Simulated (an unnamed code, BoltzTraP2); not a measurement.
# Strain and the band edges of SiC (Moissanite 3C)

What does a small strain do to the gap and valleys of SiC (Moissanite 3C)? The cell was relaxed beforehand at this level; its volume lies 2.0 % under that of the starting entry.

Main program and level: unnamed code; DFT LDA, scalar-relativistic, plane waves, PAW.

## Step 1: The structure

The structure is cubic, space group F-43m (No. 216). Conventional cell: a = 4.329 Å, b = 4.329 Å, c = 4.329 Å, α = 90.00°, β = 90.00°, γ = 90.00°. Si has 4 C at 1.87 Å nearest. C has 4 Si at 1.87 Å nearest. Farther neighbours are not listed.

## Step 2: Tighter thresholds

The runs that follow take small differences, which need a base closer to rest than an ordinary relaxation gives.

Input file input.yaml:

```yaml
crystal:
  lattice:
    - [0.0, 2.1644841104, 2.1644841104]
    - [2.1644841104, 0.0, 2.1644841104]
    - [2.1644841104, 2.1644841104, 0.0]
  atoms:
    - { symbol: Si, position: [0.0, 0.0, 0.0] }
    - { symbol: C, position: [0.75, 0.75, 0.75] }
kpoints:
  mp_grid: { grid: [10, 10, 10] }
hamiltonian:
  xc: lda
scf:
  occupations: { method: fixed }
output:
  forces: true
  stress: true
  eigenvalues: true
relax:
  adjacent_minimum: "off"
  f_tol: 0.001
  max_steps: 60
  cell: { stress_tol: 0.01 }
```

Launch:

```bash
$ dft run input.yaml --threads 2 --pin off --max-ram 5120MiB --backend cpu --events-out ev --progress --plain --runs-dir out
```

Numbers of over 12 decimals in the logs are rounded to 6 here.

Log:

```text
Engine: dft, aarch64-unknown-linux-gnu
Pseudopotentials: kind: paw
Pseudopotential: Si, paw, valence charge 4, recommended cutoff 420 eV (normal), Si.paw
Pseudopotential: C, paw, valence charge 4, recommended cutoff 420 eV (normal), C.paw
Functional definition: SPW92
  exchange = slater_x
  correlation = pw_c
Crystal: 2 atoms, lattice volume = 20.281 Å³
Basis set: ecut = 420 eV, 411 PW (Γ)
[...]
--- Relaxed structure (1 steps of the walk, 1 accepted, 1 SCFs on fresh bases) ---
  F+E_penalty+E_count = -852.20055029 eV   max|allowed force component| = 4.441e-16 eV/Å   (the final SCF, on the basis selected at the relaxed cell)
  cell:  # Å, volume = 20.2812 Å³
    - [0.0, 2.1644841104, 2.1644841104]
    - [2.1644841104, 0.0, 2.1644841104]
    - [2.1644841104, 2.1644841104, 0.0]
  atoms:
    - { symbol: Si, position: [0.0, 0.0, 0.0] }
    - { symbol: C, position: [0.75, 0.75, 0.75] }
[key lines of the parts left out:]
SCF converged after 4 iterations
Free energy (F): -852.200550 eV
Fermi energy:    9.497164 eV
P = ⅓ Tr σ = 0.0002 GPa (0.002 kbar)
```

Wall time 1.1 s (2 threads of Arm Neoverse V2, shared host); peak memory 0.26 GiB.

Little changed from the start: no atom moved by 0.005 Å and no cell edge by 0.1 %.

This step gave:

```yaml
free_energy: -852.2006 eV
pressure: 2.26e-4 GPa
energy_per_atom: -426.1003 eV
volume_per_atom: 10.14 Å³
vbm_k: 0, 0, 0
cbm_k: 0, -0.5, -0.5
gap_on_the_ground_state_mesh: 1.300 eV
direct_gap_on_the_ground_state_mesh: 4.532 eV
```

## Step 3: Curvature at the band edges

The curvature is taken from levels at small steps around each extremum, in 13 directions and at two step lengths.

input.yaml, the sections that differ from step 2:

```yaml
scf:
  occupations: { method: gaussian, width: 0.01 }
  n_extra_bands: 8
output:
  eigenvalues: true
  eigenstates:
    kpoints:
      - [0.0, -0.5, -0.5]
      - [0.0, -0.497244093, -0.497244093]
      - [0.002755907, -0.5, -0.497244093]
      - [0.002755907, -0.497244093, -0.5]
      - [0.00194872, -0.49805128, -0.496102559]
      - [-0.00194872, -0.49805128, -0.5]
      - [0.00194872, -0.496102559, -0.49805128]
      - [-0.00194872, -0.5, -0.49805128]
      [... 98 more points cut here ...]
checkpoint:
  read: start.run
  write: ck
  compress: false
  write_wavefunctions: false
  write_every: 100000
# crystal, kpoints, hamiltonian: as in step 2
# relax: removed
```

Log:

```text
[...]
Crystal: 2 atoms, lattice volume = 20.281 Å³
Basis set: ecut = 420 eV, 411 PW (Γ)
Bands: 12, of which v1, the nominal top of the filled ones, is band 4 counted from 1 (3 counted from 0)
Symmetry: 24 space group operations
[...]
k-points: 47 of 1000 (time reversal used)
[...]
Fermi energy:    10.147404 eV
[...]
--- Band table (eV; the first three rows and the last of 47) ---
  k-point 0: bands = [-5.9791, 9.4972, 9.4972, 9.4972, 16.0003, 16.8350, 16.8350, 16.8350, ... 4 higher]
  k-point 1: bands = [-5.7800, 8.4967, 9.3627, 9.3627, 16.1820, 17.0800, 17.0800, 17.1614, ... 4 higher]
  k-point 2: bands = [-5.1906, 6.3676, 9.0531, 9.0531, 15.8286, 17.4354, 17.4354, 18.3757, ... 4 higher]
  k-point 46: bands = [-0.5546, 2.3117, 4.5932, 4.8298, 14.1470, 17.5580, 19.6034, 20.7246, ... 4 higher]
[key lines of the parts left out:]
SCF converged after 2 iterations
Free energy (F): -852.200550 eV
```

It took 1.4 s on 2 threads; peak memory 0.25 GiB.

This step gave:

- gap: 1.300 eV
- least direct gap at the extrema: 4.532 eV

Principal masses from central differences at 0.008 and 0.03 1/Å; none where several bands meet, where no mass tensor could be fitted or where the gap at the point is too small for a parabola. Band extrema:

| band | point | k1 | k2 | k3 | valleys in the zone | degeneracy | E - E_VBM (eV) | direct gap there (eV) | m1 (m_e) | m2 (m_e) | m3 (m_e) | DOS mass of one valley (m_e) | conductivity mass (m_e) | non-parabolicity (1/eV) |
| --- | --- | --- | --- | --- | --- | --- | --- | --- | --- | --- | --- | --- | --- | --- |
| conduction | X | 0 | -0.5 | -0.5 | 3 | 1 | 1.3 | 4.532 | 0.226 | 0.226 | 0.676 | 0.325 | 0.29 | - |
| valence | Γ | 0 | 0 | 0 | 1 | 3 | 0 | 6.503 | - | - | - | - | - | - |

The refined gap is 1.300 eV, within a few meV of the value on the ground-state mesh. The valence top is threefold here, which spin–orbit coupling would split.

## Step 4: Strained cell: uniform, +0.5 %

Uniform scaling of the cell gives the volume potentials and the stiffness against it.

The cell differs from the one that the last finished run ended in (a 3.061 → 3.076 Å, b 3.061 → 3.076 Å, c 3.061 → 3.076 Å).

Input file input.yaml:

```yaml
crystal:
  lattice:
    - [0.0, 2.175306531, 2.175306531]
    - [2.175306531, 0.0, 2.175306531]
    - [2.175306531, 2.175306531, 0.0]
  atoms:
    - { symbol: Si, position: [0.0, 0.0, 0.0] }
    - { symbol: C, position: [0.75, 0.75, 0.75] }
kpoints:
  mp_grid: { grid: [8, 8, 8] }
hamiltonian:
  xc: lda
scf:
  occupations: { method: gaussian, width: 0.01 }
  n_extra_bands: 8
output:
  forces: true
  stress: true
  eigenvalues: true
  eigenstates:
    kpoints: [[0.0, 0.5, 0.5], [0.5, 0.0, 0.5], [0.5, 0.5, 0.0], [0.0, 0.0, 0.0]]
  write_potential: true
  volumetric_format: npy
```

Log:

```text
[...]
Crystal: 2 atoms, lattice volume = 20.587 Å³
Basis set: ecut = 420 eV, 411 PW (Γ)
Bands: 12, of which v1, the nominal top of the filled ones, is band 4 counted from 1 (3 counted from 0)
Symmetry: 24 space group operations
[...]
k-points: 29 of 512 (time reversal used)
[...]
--- Band table (eV; the first three rows and the last of 29) ---
  k-point 0: bands = [-6.0501, 9.3089, 9.3089, 9.3089, 15.6355, 16.5422, 16.5422, 16.5422, ... 4 higher]
  k-point 1: bands = [-5.7431, 7.8372, 9.1069, 9.1069, 15.8010, 16.8927, 16.8927, 17.1049, ... 4 higher]
  k-point 2: bands = [-4.8440, 5.0286, 8.6999, 8.6999, 15.2880, 17.1439, 17.1439, 18.5967, ... 4 higher]
  k-point 28: bands = [-0.6777, 2.2663, 4.2682, 4.5807, 14.4545, 18.6932, 18.7132, 18.9522, ... 4 higher]
[key lines of the parts left out:]
SCF converged after 6 iterations
Free energy (F): -852.196255 eV
Fermi energy:    9.964941 eV
P = ⅓ Tr σ = -3.3336 GPa (-33.336 kbar)
```

The job ended after 0.64 s (2 threads; peak memory 0.25 GiB; 1.1 s of CPU time).

From the run's Fermi level; bands 1 to 4 are filled. Levels at the listed points:

| k1 | k2 | k3 | band 2 (eV) | band 3 (eV) | band 4 (eV) | band 5 (eV) | band 6 (eV) | band 7 (eV) |
| --- | --- | --- | --- | --- | --- | --- | --- | --- |
| 0 | 0.5 | 0.5 | -8.49 | -3.859 | -3.859 | 0.656 | 3.553 | 13.22 |
| 0.5 | 0 | 0.5 | -8.49 | -3.859 | -3.859 | 0.656 | 3.553 | 13.22 |
| 0.5 | 0.5 | 0 | -8.49 | -3.859 | -3.859 | 0.656 | 3.553 | 13.22 |
| 0 | 0 | 0 | -0.656 | -0.656 | -0.656 | 5.671 | 6.577 | 6.577 |

The pressure is -3.33 GPa.

The run ends at a pressure of -3.33 GPa.

## Step 5: Strained cell: uniform, -0.5 %

The opposite sign, so that central differences cancel the even orders.

The cell differs from the one that the last finished run ended in (a 3.076 → 3.046 Å, b 3.076 → 3.046 Å, c 3.076 → 3.046 Å).

Changes to input.yaml since step 4:

```diff
@@ -2,5 +2,5 @@
   lattice:
-    - [0.0, 2.175306531, 2.175306531]
-    - [2.175306531, 0.0, 2.175306531]
-    - [2.175306531, 2.175306531, 0.0]
+    - [0.0, 2.1536616898, 2.1536616898]
+    - [2.1536616898, 0.0, 2.1536616898]
+    - [2.1536616898, 2.1536616898, 0.0]
   atoms:
```

Log:

```text
[...]
Crystal: 2 atoms, lattice volume = 19.978 Å³
Basis set: ecut = 420 eV, 387 PW (Γ)
Bands: 12, of which v1, the nominal top of the filled ones, is band 4 counted from 1 (3 counted from 0)
Symmetry: 24 space group operations
[...]
k-points: 29 of 512 (time reversal used)
[...]
--- Band table (eV; the first three rows and the last of 29) ---
  k-point 0: bands = [-5.9056, 9.6910, 9.6910, 9.6910, 16.3710, 17.1337, 17.1337, 17.1337, ... 4 higher]
  k-point 1: bands = [-5.5913, 8.2099, 9.4877, 9.4877, 16.4633, 17.4893, 17.4893, 17.7653, ... 4 higher]
  k-point 2: bands = [-4.6699, 5.3573, 9.0780, 9.0780, 15.9359, 17.7140, 17.7140, 19.2477, ... 4 higher]
  k-point 28: bands = [-0.3734, 2.6057, 4.5123, 4.8463, 14.8799, 19.3401, 19.4043, 19.4727, ... 4 higher]
[key lines of the parts left out:]
SCF converged after 6 iterations
Free energy (F): -852.196154 eV
Fermi energy:    10.334056 eV
P = ⅓ Tr σ = 3.5683 GPa (35.683 kbar)
```

Elapsed: 0.63 s, on 2 threads; peak memory 0.25 GiB.

From the run's Fermi level; bands 1 to 4 are filled. Levels at the listed points:

| k1 | k2 | k3 | band 2 (eV) | band 3 (eV) | band 4 (eV) | band 5 (eV) | band 6 (eV) | band 7 (eV) |
| --- | --- | --- | --- | --- | --- | --- | --- | --- |
| 0 | 0.5 | 0.5 | -8.575 | -3.905 | -3.905 | 0.643 | 3.673 | 13.59 |
| 0.5 | 0 | 0.5 | -8.575 | -3.905 | -3.905 | 0.643 | 3.673 | 13.59 |
| 0.5 | 0.5 | 0 | -8.575 | -3.905 | -3.905 | 0.643 | 3.673 | 13.59 |
| 0 | 0 | 0 | -0.643 | -0.643 | -0.643 | 6.037 | 6.8 | 6.8 |

The pressure is 3.57 GPa.

The run ends at a pressure of 3.57 GPa.

## Step 6: Strained cell: along z, +0.5 %

A stretch along z lowers the symmetry: it can split degenerate edges and shift valleys on the z axis against those on x and y.

The cell differs from the one that the last finished run ended in (a 3.046 → 3.069 Å, b 3.046 → 3.069 Å, c 3.046 → 3.061 Å).

Changes to input.yaml since step 5:

```diff
@@ -2,5 +2,5 @@
   lattice:
-    - [0.0, 2.1536616898, 2.1536616898]
-    - [2.1536616898, 0.0, 2.1536616898]
-    - [2.1536616898, 2.1536616898, 0.0]
+    - [0.0, 2.1644841104, 2.175306531]
+    - [2.1644841104, 0.0, 2.175306531]
+    - [2.1644841104, 2.1644841104, 0.0]
   atoms:
```

Log:

```text
[...]
Crystal: 2 atoms, lattice volume = 20.383 Å³
Basis set: ecut = 420 eV, 411 PW (Γ)
Bands: 12, of which v1, the nominal top of the filled ones, is band 4 counted from 1 (3 counted from 0)
Symmetry: 8 space group operations
[...]
k-points: 59 of 512 (time reversal used)
[...]
--- Band table (eV; the first three rows and the last of 59) ---
  k-point 0: bands = [-6.0026, 9.4122, 9.4464, 9.4464, 15.8788, 16.7330, 16.7330, 16.7456, ... 4 higher]
  k-point 1: bands = [-5.6931, 7.9604, 9.2179, 9.2477, 16.0204, 17.0885, 17.0896, 17.3234, ... 4 higher]
  k-point 2: bands = [-4.7865, 5.1373, 8.8026, 8.8467, 15.5013, 17.3107, 17.3539, 18.8123, ... 4 higher]
  k-point 58: bands = [-0.8553, 1.5269, 6.2490, 6.2490, 10.7697, 13.7374, 23.4448, 23.4448, ... 4 higher]
[key lines of the parts left out:]
SCF converged after 6 iterations
Free energy (F): -852.198846 eV
Fermi energy:    10.084854 eV
P = ⅓ Tr σ = -1.1287 GPa (-11.287 kbar)
```

Run time: 0.98 s. Hardware: 2 threads; peak memory 0.26 GiB.

From the run's Fermi level; bands 1 to 4 are filled. Levels at the listed points:

| k1 | k2 | k3 | band 2 (eV) | band 3 (eV) | band 4 (eV) | band 5 (eV) | band 6 (eV) | band 7 (eV) |
| --- | --- | --- | --- | --- | --- | --- | --- | --- |
| 0 | 0.5 | 0.5 | -8.495 | -3.894 | -3.886 | 0.6385 | 3.566 | 13.26 |
| 0.5 | 0 | 0.5 | -8.495 | -3.894 | -3.886 | 0.6385 | 3.566 | 13.26 |
| 0.5 | 0.5 | 0 | -8.558 | -3.836 | -3.836 | 0.6849 | 3.653 | 13.36 |
| 0 | 0 | 0 | -0.6727 | -0.6385 | -0.6385 | 5.794 | 6.648 | 6.648 |

At this level the gap is 1.28 eV on the k-mesh of the self-consistent run, which can miss the band edges.

## Step 7: Strained cell: along z, -0.5 %

The opposite sign, so that central differences cancel the even orders.

The cell differs from the one that the last finished run ended in (a 3.069 → 3.053 Å, b 3.069 → 3.053 Å, γ 59.8 → 60.2°).

Changes to input.yaml since step 6:

```diff
@@ -2,4 +2,4 @@
   lattice:
-    - [0.0, 2.1644841104, 2.175306531]
-    - [2.1644841104, 0.0, 2.175306531]
+    - [0.0, 2.1644841104, 2.1536616898]
+    - [2.1644841104, 0.0, 2.1536616898]
     - [2.1644841104, 2.1644841104, 0.0]
```

Log:

```text
[...]
Crystal: 2 atoms, lattice volume = 20.180 Å³
Basis set: ecut = 420 eV, 403 PW (Γ)
Bands: 12, of which v1, the nominal top of the filled ones, is band 4 counted from 1 (3 counted from 0)
Symmetry: 8 space group operations
[...]
k-points: 59 of 512 (time reversal used)
[...]
--- Band table (eV; the first three rows and the last of 59) ---
  k-point 0: bands = [-5.9544, 9.5509, 9.5509, 9.5852, 16.1240, 16.9259, 16.9386, 16.9386, ... 4 higher]
  k-point 1: bands = [-5.6425, 8.0846, 9.3448, 9.3746, 16.2412, 17.2874, 17.2884, 17.5434, ... 4 higher]
  k-point 2: bands = [-4.7285, 5.2468, 8.9288, 8.9728, 15.7172, 17.4996, 17.5450, 19.0294, ... 4 higher]
  k-point 58: bands = [-0.7051, 1.7063, 6.2842, 6.2842, 10.8262, 13.7839, 23.6594, 23.6594, ... 4 higher]
[key lines of the parts left out:]
SCF converged after 6 iterations
Free energy (F): -852.198858 eV
Fermi energy:    10.205692 eV
P = ⅓ Tr σ = 1.1703 GPa (11.703 kbar)
```

Elapsed: 0.98 s, on 2 threads; peak memory 0.26 GiB.

From the run's Fermi level; bands 1 to 4 are filled. Levels at the listed points:

| k1 | k2 | k3 | band 2 (eV) | band 3 (eV) | band 4 (eV) | band 5 (eV) | band 6 (eV) | band 7 (eV) |
| --- | --- | --- | --- | --- | --- | --- | --- | --- |
| 0 | 0.5 | 0.5 | -8.563 | -3.871 | -3.863 | 0.6675 | 3.666 | 13.4 |
| 0.5 | 0 | 0.5 | -8.563 | -3.871 | -3.863 | 0.6675 | 3.666 | 13.4 |
| 0.5 | 0.5 | 0 | -8.499 | -3.921 | -3.921 | 0.6205 | 3.578 | 13.45 |
| 0 | 0 | 0 | -0.6548 | -0.6548 | -0.6205 | 5.918 | 6.72 | 6.733 |

The run ends at a pressure of 1.17 GPa.

## Step 8: Strained cell: shear along [111], +0.5 %

A shear along [111] gives the trigonal potential and C44. The ions follow it, since the sublattices can shift against each other.

The cell differs from the one that the last finished run ended in (a 3.053 → 3.076 Å, b 3.053 → 3.076 Å, c 3.061 → 3.076 Å, α 59.9 → 59.3°, β 59.9 → 59.3°, γ 60.2 → 59.3°).

input.yaml, the sections that differ from step 7:

```yaml
crystal:
  lattice:
    - [0.0216448411, 2.175306531, 2.175306531]
    - [2.175306531, 0.0216448411, 2.175306531]
    - [2.175306531, 2.175306531, 0.0216448411]
  atoms:
    - { symbol: Si, position: [0.0, 0.0, 0.0] }
    - { symbol: C, position: [0.75, 0.75, 0.75] }
relax:
  adjacent_minimum: "off"
  f_tol: 0.002
  max_steps: 30
# kpoints, hamiltonian, scf, output: as in step 7
```

Log:

```text
[...]
k-point 64: bands = [-2.3940, 0.7834, 8.5398, 8.5398, 15.2805, 16.8586, 16.8586, 19.5892, ... 4 higher]
--- Relaxed structure (4 steps of the walk, 4 accepted, 0 SCFs on fresh bases) ---
  F+E_penalty+E_count = -852.19470409 eV   max|allowed force component| = 6.657e-4 eV/Å
  atoms:
    - { symbol: Si, position: [-0.000489789, -0.000489789, -0.000489789] }
    - { symbol: C, position: [0.750490, 0.750490, 0.750490] }
[key lines of the parts left out:]
SCF converged after 3 iterations
Free energy (F): -852.194704 eV
Fermi energy:    10.172317 eV
P = ⅓ Tr σ = 0.0517 GPa (0.517 kbar)
```

Wall time 3 s (2 threads); peak memory 0.28 GiB; 5.6 s of CPU time.

From the run's Fermi level; bands 1 to 4 are filled. Levels at the listed points:

| k1 | k2 | k3 | band 2 (eV) | band 3 (eV) | band 4 (eV) | band 5 (eV) | band 6 (eV) | band 7 (eV) |
| --- | --- | --- | --- | --- | --- | --- | --- | --- |
| 0 | 0.5 | 0.5 | -8.555 | -3.993 | -3.814 | 0.6209 | 3.596 | 13.35 |
| 0.5 | 0 | 0.5 | -8.555 | -3.993 | -3.814 | 0.6209 | 3.596 | 13.35 |
| 0.5 | 0.5 | 0 | -8.555 | -3.993 | -3.814 | 0.6209 | 3.596 | 13.35 |
| 0 | 0 | 0 | -0.7749 | -0.6209 | -0.6209 | 5.726 | 6.557 | 6.774 |

The relaxation ends 0.3 meV an atom lower, with a largest force component of 6.7e-4 eV/Å.

(Part 1 of 2 ends here.)

[Launcher and loader lines and one remark on files are left out of these logs.]

[Logs are printed without paths, hosts, clocks, repeated set-up lines and the standing remarks that a program may print on its own settings, such as how far it seeks lower states.]

[Hosts, paths, dates, database ids (printed as entryN), source tags and the programs' standing remarks are cut or masked in the printed files.]
